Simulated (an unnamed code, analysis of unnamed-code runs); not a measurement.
# H2 (N-V-N)- centre in diamond: zero-phonon line against experiment

Aim: the zero-phonon line of the H2 (N-V-N)- centre in diamond, to be set beside the measurement. Set-up: PBEsol, 216-site cell, PBEsol lattice, 420 eV, k: the zone centre alone. The model is a cell of 216 host atoms with 1 site emptied, N put on another atom's site and N put on another atom's site. The excitation energy is a difference of total energies with one electron moved up within one spin channel. A larger cell tests how far the defect's images disturb the number.

What was measured. Zero-phonon line: 1.25 eV, by optical spectroscopy, quoted from literature (“NV- - N+ pair centre in 1b diamond”, 2018, arxiv:1807.08889).

Program: the unnamed code. Level of theory: plane-wave PAW DFT, PBEsol; relaxation of all atoms of a defect supercell. Results are calculated unless marked as measured.

This is a report of a sequence of runs, with most program output left out.

## 1. The structure

The cell holds 215 atoms: 213 C and 2 N. Cell: a = 10.661 Å, b = 10.661 Å, c = 10.661 Å, α = 90.0°, β = 90.0°, γ = 90.0°. It derives from C (space group Fd-3m). Nearest the centre at fractional (0.500, 0.500, 0.500): N108 at 1.54 Å, N109 at 1.54 Å, C110 at 1.54 Å, C111 at 1.54 Å, C105 at 2.51 Å, C106 at 2.51 Å, C128 at 2.51 Å, C113 at 2.51 Å. The cell carries charge −1.

The host's primitive cell comes from a first run (plane-wave PAW DFT, PBEsol; relaxation of the host's cell and atoms): vectors of 2.513, 2.513 and 2.513 Å. That is 5.61 Å³ an atom, 1.1 % under the diffraction cell's volume. The supercell is built on it.

## 2. Relaxation, charge −1

Every later number rests on the structure around the defect, so the atoms are relaxed at the host's lattice first.

The input, relax/input.yaml:

```yaml
relax:
  f_tol: 0.02
  max_steps: 80
  random_displacement: { amplitude: 0.02, seed: 924 }
crystal:
  lattice:
    - [10.66142552, 0.0, 0.0]
    - [0.0, 10.66142552, 0.0]
    - [0.0, 0.0, 10.66142552]
  atoms:
    - { symbol: C, position: [0.0, 0.0, 0.166666667] }
    - { symbol: C, position: [0.0, 0.166666667, 0.0] }
    - { symbol: C, position: [0.166666667, 0.0, 0.0] }
    - { symbol: C, position: [0.166666667, 0.166666667, 0.166666667] }
    - { symbol: C, position: [0.083333333, 0.083333333, 0.25] }
    - { symbol: C, position: [0.083333333, 0.25, 0.083333333] }
    - { symbol: C, position: [0.25, 0.083333333, 0.083333333] }
    - { symbol: C, position: [0.25, 0.25, 0.25] }
    - { symbol: C, position: [0.0, 0.0, 0.5] }
    - { symbol: C, position: [0.0, 0.166666667, 0.333333333] }
    - { symbol: C, position: [0.166666667, 0.0, 0.333333333] }
    - { symbol: C, position: [0.166666667, 0.166666667, 0.5] }
    - { symbol: C, position: [0.083333333, 0.083333333, 0.583333333] }
    - { symbol: C, position: [0.083333333, 0.25, 0.416666667] }
    - { symbol: C, position: [0.25, 0.083333333, 0.416666667] }
    - { symbol: C, position: [0.25, 0.25, 0.583333333] }
    - { symbol: C, position: [0.0, 0.0, 0.833333333] }
    - { symbol: C, position: [0.0, 0.166666667, 0.666666667] }
    - { symbol: C, position: [0.166666667, 0.0, 0.666666667] }
    - { symbol: C, position: [0.166666667, 0.166666667, 0.833333333] }
    - { symbol: C, position: [0.083333333, 0.083333333, 0.916666667] }
    - { symbol: C, position: [0.083333333, 0.25, 0.75] }
    - { symbol: C, position: [0.25, 0.083333333, 0.75] }
    - { symbol: C, position: [0.25, 0.25, 0.916666667] }
    - { symbol: C, position: [0.0, 0.333333333, 0.166666667] }
    - { symbol: C, position: [0.0, 0.5, 0.0] }
    - { symbol: C, position: [0.166666667, 0.333333333, 0.0] }
    - { symbol: C, position: [0.166666667, 0.5, 0.166666667] }
    - { symbol: C, position: [0.083333333, 0.416666667, 0.25] }
    - { symbol: C, position: [0.083333333, 0.583333333, 0.083333333] }
[... 77 lines left out ...]
    - { symbol: "N", position: [0.416666667, 0.416666667, 0.583333333] }
    - { symbol: "N", position: [0.416666667, 0.583333333, 0.416666667] }
[... 98 lines left out ...]
    - { symbol: C, position: [0.666666667, 0.666666667, 0.833333333] }
    - { symbol: C, position: [0.666666667, 0.833333333, 0.666666667] }
    - { symbol: C, position: [0.833333333, 0.666666667, 0.666666667] }
    - { symbol: C, position: [0.833333333, 0.833333333, 0.833333333] }
    - { symbol: C, position: [0.75, 0.75, 0.916666667] }
    - { symbol: C, position: [0.75, 0.916666667, 0.75] }
    - { symbol: C, position: [0.916666667, 0.75, 0.75] }
    - { symbol: C, position: [0.916666667, 0.916666667, 0.916666667] }
total_charge: -1
basis:
  ecutwfc: 420
  xc_grid: 2
hamiltonian:
  xc: pbesol
kpoints:
  mp_grid: { grid: [1, 1, 1] }
magnetization:
  spin_polarized: true
  initial_magnetization: 1
  spin_locking: { lock_magnetization: hard }
scf:
  occupations: { method: fermi_dirac, width: 0.01 }
  max_iter: 120
output:
  forces: true
checkpoint:
  write: "../relax.run"
  compress: false
  write_wavefunctions: true
  write_every: 100000
```

Command:

```console
dft run input.yaml --threads 32 --pin off --max-ram 84787MiB --backend cuda --events-out ev --progress --plain --runs-dir out --max-vram 78GiB
```

Run time: 8.9 s. Hardware: 1 × NVIDIA GB200 with 32 threads of Arm Neoverse V2, shared host; peak memory 1.9 GiB; 40 s of CPU time.

Relaxation path:

```csv
step,energy less that of the first step (eV),largest force component (eV/Å)
1,0.0000,2.9664
2,-2.3502,1.0666
3,-2.9427,0.6487
4,-2.9703,0.3683
5,-2.9835,0.0234
6,-2.9835,0.0234
7,-2.9837,0.0070
```

The atoms that moved most (Å, from the sites as typed, ahead of the random displacement):

```csv
atom,dx,dy,dz,length
N109,-0.081,0.080,-0.080,0.140
N108,-0.081,-0.080,0.080,0.140
C110,0.076,-0.033,-0.033,0.089
C111,0.076,0.033,0.033,0.089
C138,0.017,-0.033,-0.033,0.049
C107,0.017,0.033,0.033,0.049
C106,0.006,0.044,0.008,0.045
C105,0.006,0.008,0.044,0.045
```

Neighbours of the ideal centre at the end:

```csv
atom,distance (Å)
C110,1.621
C111,1.622
N109,1.678
N108,1.679
C107,2.467
C138,2.467
C200,2.501
C177,2.501
C185,2.502
C176,2.502
C106,2.503
C128,2.503
C105,2.503
C113,2.504
C130,2.504
C114,2.506
```

This step gave:

| Quantity | Value |
| --- | --- |
| free energy | -53275.0615 eV |
| total moment | 1 μB |
| integral of the absolute spin density | 1.147 μB |
| spin contamination | 0.004461 |

The relaxation ends 14 meV an atom lower than the displaced start, with a largest force component of 0.0070 eV/Å.

## 3. Ground state

Both spins' levels are needed to pick the two between which the electron moves, so the ground state is solved with empty bands.

This step: plane-wave PAW DFT, PBEsol; single point of a defect supercell.

The input, ground/input.yaml:

```yaml
crystal:
  lattice:
    - [10.66142552, 0.0, 0.0]
    - [0.0, 10.66142552, 0.0]
    - [0.0, 0.0, 10.66142552]
  atoms:
    - { symbol: C, position: [-3.2872e-05, 9.898e-05, 0.166758697] }
    - { symbol: C, position: [-3.3785e-05, 0.166648632, 0.000209385] }
    - { symbol: C, position: [0.166721312, -4.6684e-05, 6.2865e-05] }
    - { symbol: C, position: [0.166935388, 0.167005691, 0.167116012] }
    - { symbol: C, position: [0.083462657, 0.083573851, 0.25018116] }
    - { symbol: C, position: [0.083461513, 0.250070193, 0.08368592] }
    - { symbol: C, position: [0.250089763, 0.083524042, 0.083635052] }
    - { symbol: C, position: [0.250563792, 0.250656438, 0.250768308] }
    - { symbol: C, position: [0.000118859, -4.7425e-05, 0.500063143] }
    - { symbol: C, position: [0.000245503, 0.166870146, 0.333464235] }
    - { symbol: C, position: [0.16677258, 0.000319604, 0.333386385] }
    - { symbol: C, position: [0.166329672, 0.166243814, 0.500355479] }
    - { symbol: C, position: [0.083229915, 0.082962649, 0.583458143] }
    - { symbol: C, position: [0.083774174, 0.250288446, 0.417051566] }
    - { symbol: C, position: [0.250184912, 0.083614753, 0.416968246] }
    - { symbol: C, position: [0.248843139, 0.248918449, 0.5837528] }
    - { symbol: C, position: [-3.3722e-05, -0.000193193, 0.833367839] }
    - { symbol: C, position: [-8.7222e-05, 0.166406379, 0.666866629] }
    - { symbol: C, position: [0.166771488, -0.000413946, 0.666740135] }
    - { symbol: C, position: [0.166623732, 0.166400336, 0.833615081] }
    - { symbol: C, position: [0.083281456, 0.083191141, 0.916825115] }
    - { symbol: C, position: [0.083041308, 0.249634588, 0.750380966] }
    - { symbol: C, position: [0.249912916, 0.082836071, 0.750220864] }
    - { symbol: C, position: [0.249912747, 0.249794597, 0.917179996] }
    - { symbol: C, position: [0.000245983, 0.333353573, 0.166980695] }
    - { symbol: C, position: [0.000119785, 0.49995347, 6.2696e-05] }
    - { symbol: C, position: [0.166771905, 0.333276103, 0.000430796] }
    - { symbol: C, position: [0.166330849, 0.500245514, 0.166354128] }
    - { symbol: C, position: [0.083773982, 0.416940808, 0.250400692] }
    - { symbol: C, position: [0.083230301, 0.583347208, 0.083073113] }
[... 77 lines left out ...]
    - { symbol: "N", position: [0.409057104, 0.40908082, 0.590937512] }
    - { symbol: "N", position: [0.409055095, 0.590830475, 0.409189522] }
[... 98 lines left out ...]
    - { symbol: C, position: [0.666739409, 0.666319831, 0.83307205] }
    - { symbol: C, position: [0.666740911, 0.83296243, 0.666429351] }
    - { symbol: C, position: [0.833488109, 0.666503136, 0.666613527] }
    - { symbol: C, position: [0.833288392, 0.833141129, 0.833252206] }
    - { symbol: C, position: [0.749891294, 0.74981857, 0.916606038] }
    - { symbol: C, position: [0.749892557, 0.916496629, 0.749928189] }
    - { symbol: C, position: [0.916811878, 0.749788778, 0.74989998] }
    - { symbol: C, position: [0.916594028, 0.916537279, 0.916647727] }
total_charge: -1
basis:
  ecutwfc: 420
  xc_grid: 2
hamiltonian:
  xc: pbesol
kpoints:
  mp_grid: { grid: [1, 1, 1] }
magnetization:
  spin_polarized: true
  initial_magnetization: 1
  spin_locking: { lock_magnetization: hard }
scf:
  occupations: { method: fermi_dirac, width: 0.01 }
  max_iter: 120
  n_extra_bands: 20
  lower_state_search: "off"
output:
  forces: true
  eigenvalues: true
  eigenstates: { localisation: true }
checkpoint:
  read: "../relax.run"
  write: "../ground.run"
  compress: false
  write_wavefunctions: true
  write_every: 100000
```

It took 2.8 s on 1 × NVIDIA GB200 with 32 threads; peak memory 1.3 GiB; 11 s of CPU time.

Numbers from this step:

* free energy: -53275.0615 eV
* total moment: 1 μB
* integral of the absolute spin density: 1.147 μB
* spin contamination: 0.004461

From eigenstates.tsv, first k-point; energies on the run's zero. The participation number counts the atoms that a state is spread over, of 215; bands count from 0.

```csv
spin,band,energy (eV),occupation,participation,largest share on,share
down,425,12.056,1.00,44.6,N108,0.08
down,426,13.021,1.00,44.6,N108,0.10
down,427,13.247,1.00,208.0,C110,0.01
down,428,13.252,1.00,194.8,C110,0.02
down,429,13.795,1.00,14.9,N108,0.18
down,430,15.239,1.00,8.6,C110,0.23
down,431,16.582,0.00,6.1,C110,0.28
down,432,17.406,0.00,190.7,C3,0.01
down,433,17.421,0.00,198.1,C1,0.01
down,434,17.441,0.00,189.8,C7,0.01
down,435,17.463,0.00,193.0,C3,0.01
up,426,13.018,1.00,45.2,N108,0.10
up,427,13.214,1.00,182.7,C110,0.02
up,428,13.227,1.00,204.3,C110,0.01
up,429,13.792,1.00,14.8,N108,0.18
up,430,14.716,1.00,10.1,C110,0.20
up,431,15.778,1.00,5.6,C110,0.29
up,432,17.404,0.00,190.4,C3,0.01
up,433,17.419,0.00,198.4,C1,0.01
up,434,17.433,0.00,191.5,C4,0.01
up,435,17.460,0.00,193.5,C3,0.01
up,436,17.485,0.00,185.9,C3,0.01
```

Under PBEsol at the zone centre alone, the highest filled state is spin up, spread over 6 of 215 atoms, and the lowest empty one, 0.80 eV above it, is spin down, spread over 6 of 215 atoms.

The largest moments in the atoms' spheres: C111 0.18, C110 0.18, C80 0.01, C142 0.01, C157 0.01, C189 0.01 μB.

## 4. Excited state at the ground state's structure

One electron is moved to the upper level and held there by its overlap; at the ground state's structure the energy difference is the vertical absorption.

This step: plane-wave PAW DFT, PBEsol; single point of a defect supercell.

excited/input.yaml, as its differences from ground/input.yaml of step 3:

```diff
@@ -61,4 +61,9 @@
 scf:
-  occupations: { method: fermi_dirac, width: 0.01 }
-  max_iter: 120
+  occupations:
+    method: fermi_dirac
+    width: 0.01
+    excite:
+      from: { channel: down, k: 0, band: v2, track: overlap }
+      to: { channel: down, k: 0, band: v1, track: overlap }
+  max_iter: 150
   n_extra_bands: 20
@@ -67,7 +72,5 @@
   forces: true
-  eigenvalues: true
-  eigenstates: { localisation: true }
 checkpoint:
-  read: "../relax.run"
-  write: "../ground.run"
+  read: "../ground.run"
+  write: "../excited.run"
   compress: false
```

Elapsed: 2.7 s, on 1 × NVIDIA GB200 with 32 threads; peak memory 1.4 GiB.

Read from the output:

```
free energy                           : -53273.7303 eV
total moment                          : 1 μB
integral of the absolute spin density : 1.153 μB
spin contamination                    : 0.007874
```

The value for the integral of the absolute spin density stays at 1.15 μB, as in step 3 (changed since: other occupations).

## 5. Relaxation in the excited state

The zero-phonon line joins two minima, so the atoms are relaxed with the electron held in the upper level.

This step: plane-wave PAW DFT, PBEsol; Delta-SCF with one electron moved between two levels, relaxation of all atoms.

excited_relax/input.yaml, as its differences from excited/input.yaml of step 4:

```diff
@@ -74,3 +74,3 @@
   read: "../ground.run"
-  write: "../excited.run"
+  write: "../excited_relax.run"
   compress: false
@@ -78 +78,5 @@
   write_every: 100000
+relax:
+  f_tol: 0.02
+  max_steps: 50
+  escape_saddle: false
```

Wall time 7.9 s (1 × NVIDIA GB200 with 32 threads); peak memory 1.5 GiB.

Relaxation path:

```csv
step,energy less that of the first step (eV),largest force component (eV/Å)
1,0.0000,1.6343
2,-0.2372,0.4717
3,-0.2565,0.1820
4,-0.2594,0.0291
5,-0.2595,0.0054
```

The run keeps the 4 symmetry operations that it works with, so distortions that break them were not tested.

The atoms that moved most (Å):

```csv
atom,dx,dy,dz,length
C110,-0.010,-0.063,-0.063,0.089
C111,-0.010,0.063,0.063,0.089
C138,0.004,0.035,0.035,0.049
C107,0.004,-0.035,-0.035,0.049
N109,0.032,-0.012,0.012,0.036
N108,0.032,0.012,-0.012,0.036
C142,-0.004,0.021,0.021,0.030
C80,-0.004,-0.021,-0.021,0.030
```

The atoms nearest to the centre after the run:

```csv
atom,distance (Å)
N109,1.645
N108,1.647
C110,1.688
C111,1.688
C106,2.491
C128,2.491
C105,2.491
C177,2.491
C113,2.491
C200,2.492
C176,2.492
C185,2.492
C130,2.507
C114,2.508
C107,2.515
C138,2.516
```

This step gave:

```yaml
free_energy: -53273.9898 eV
total_moment: 1 μB
integral_of_the_absolute_spin_density: 1.145 μB
spin_contamination: 0.006111
```

The relaxation ends 1.2 meV an atom lower, with a largest force component of 0.0054 eV/Å.

## 6. Ground state at the excited state's structure

The ground state at the excited structure gives the vertical emission.

This step: plane-wave PAW DFT, PBEsol; single point of a defect supercell.

The input, ground_at_excited/input.yaml:

```yaml
crystal:
  lattice:
    - [10.66142552, 0.0, 0.0]
    - [0.0, 10.66142552, 0.0]
    - [0.0, 0.0, 10.66142552]
  atoms:
    - { symbol: C, position: [-5.0306e-05, -1.4911e-05, 0.166790484] }
    - { symbol: C, position: [-5.0306e-05, 0.166680382, 9.5191e-05] }
    - { symbol: C, position: [0.166646344, -4.7073e-05, 6.3029e-05] }
    - { symbol: C, position: [0.166840936, 0.166889613, 0.166999715] }
    - { symbol: C, position: [0.083414083, 0.08346229, 0.25015614] }
    - { symbol: C, position: [0.083414083, 0.250046039, 0.083572392] }
    - { symbol: C, position: [0.250019589, 0.083436838, 0.08354694] }
    - { symbol: C, position: [0.250512741, 0.250435472, 0.250545574] }
    - { symbol: C, position: [0.000318335, -4.7073e-05, 0.500063029] }
    - { symbol: C, position: [0.000302417, 0.166880235, 0.33343033] }
    - { symbol: C, position: [0.166677948, 0.000107941, 0.333409189] }
    - { symbol: C, position: [0.16664942, 0.16656948, 0.500194046] }
    - { symbol: C, position: [0.083329796, 0.083296984, 0.583389139] }
    - { symbol: C, position: [0.083855585, 0.250437917, 0.417005966] }
    - { symbol: C, position: [0.250079854, 0.083478618, 0.416835497] }
    - { symbol: C, position: [0.249593383, 0.249361382, 0.583631063] }
    - { symbol: C, position: [-5.0306e-05, -7.9235e-05, 0.833335574] }
    - { symbol: C, position: [-0.000166982, 0.166755866, 0.666684038] }
    - { symbol: C, position: [0.166677948, -0.000202087, 0.666716869] }
    - { symbol: C, position: [0.166538331, 0.166566943, 0.833449013] }
    - { symbol: C, position: [0.083258108, 0.083260279, 0.916755677] }
    - { symbol: C, position: [0.083126785, 0.249892963, 0.750122993] }
    - { symbol: C, position: [0.249839425, 0.083034292, 0.750163409] }
    - { symbol: C, position: [0.249839425, 0.249852547, 0.916981664] }
    - { symbol: C, position: [0.000302417, 0.333320228, 0.166990337] }
    - { symbol: C, position: [0.000318335, 0.499952927, 6.3029e-05] }
    - { symbol: C, position: [0.166677948, 0.333299087, 0.000218043] }
    - { symbol: C, position: [0.16664942, 0.500083944, 0.166679582] }
    - { symbol: C, position: [0.083855585, 0.416895864, 0.250548018] }
    - { symbol: C, position: [0.083329796, 0.583279037, 0.083407086] }
[... 77 lines left out ...]
    - { symbol: "N", position: [0.41208217, 0.410205952, 0.589810004] }
    - { symbol: "N", position: [0.41208217, 0.589699902, 0.410316054] }
[... 98 lines left out ...]
    - { symbol: C, position: [0.66662295, 0.666872974, 0.833697544] }
    - { symbol: C, position: [0.66662295, 0.833587442, 0.666983076] }
    - { symbol: C, position: [0.833176775, 0.666611889, 0.666721991] }
    - { symbol: C, position: [0.833325282, 0.833244151, 0.833354253] }
    - { symbol: C, position: [0.749999698, 0.749968396, 0.91692217] }
    - { symbol: C, position: [0.749999698, 0.916812068, 0.750078498] }
    - { symbol: C, position: [0.916744364, 0.749828891, 0.749938993] }
    - { symbol: C, position: [0.916625548, 0.916584697, 0.916694799] }
total_charge: -1
basis:
  ecutwfc: 420
  xc_grid: 2
hamiltonian:
  xc: pbesol
kpoints:
  mp_grid: { grid: [1, 1, 1] }
magnetization:
  spin_polarized: true
  initial_magnetization: 1
  spin_locking: { lock_magnetization: hard }
scf:
  occupations: { method: fermi_dirac, width: 0.01 }
  max_iter: 120
  n_extra_bands: 20
  lower_state_search: "off"
output:
  forces: true
checkpoint:
  read: "../ground.run"
  write: "../ground_at_excited.run"
  compress: false
  write_wavefunctions: true
  write_every: 100000
```

Run time: 3 s. Hardware: 1 × NVIDIA GB200 with 32 threads; peak memory 1.6 GiB; 6.7 s of CPU time.

This step gave:

| Property | Result |
| --- | --- |
| free energy | -53274.8771 eV |
| total moment | 1 μB |
| integral of the absolute spin density | 1.156 μB |
| spin contamination | 0.005473 |

## 7. What came out

* difference of the two Kohn-Sham levels: 1.34 eV
* vertical absorption energy: 1.33 eV
* zero-phonon line (relaxed excited less relaxed ground state): 1.07 eV
* vertical emission energy: 0.89 eV
* time of the whole chain: 28 s on 32 threads and a graphics card

**Reading.** Zero-phonon line: computed 1.07 eV, measured 1.25 eV; 0.18 eV below the measurement. Delta-SCF with one determinant leaves out multiplet mixing and the dynamic Jahn-Teller effect.

[Logs are printed without paths, hosts, clocks, repeated set-up lines and the standing remarks that a program may print on its own settings, such as how far it seeks lower states.]

[Hosts, paths, dates, database ids (printed as entryN), source tags and the programs' standing remarks are cut or masked in the printed files.]

[For some hosts the program warned that the k-mesh of the response run may be too coarse for force constants and the static dielectric constant; such warnings are not shown here.]
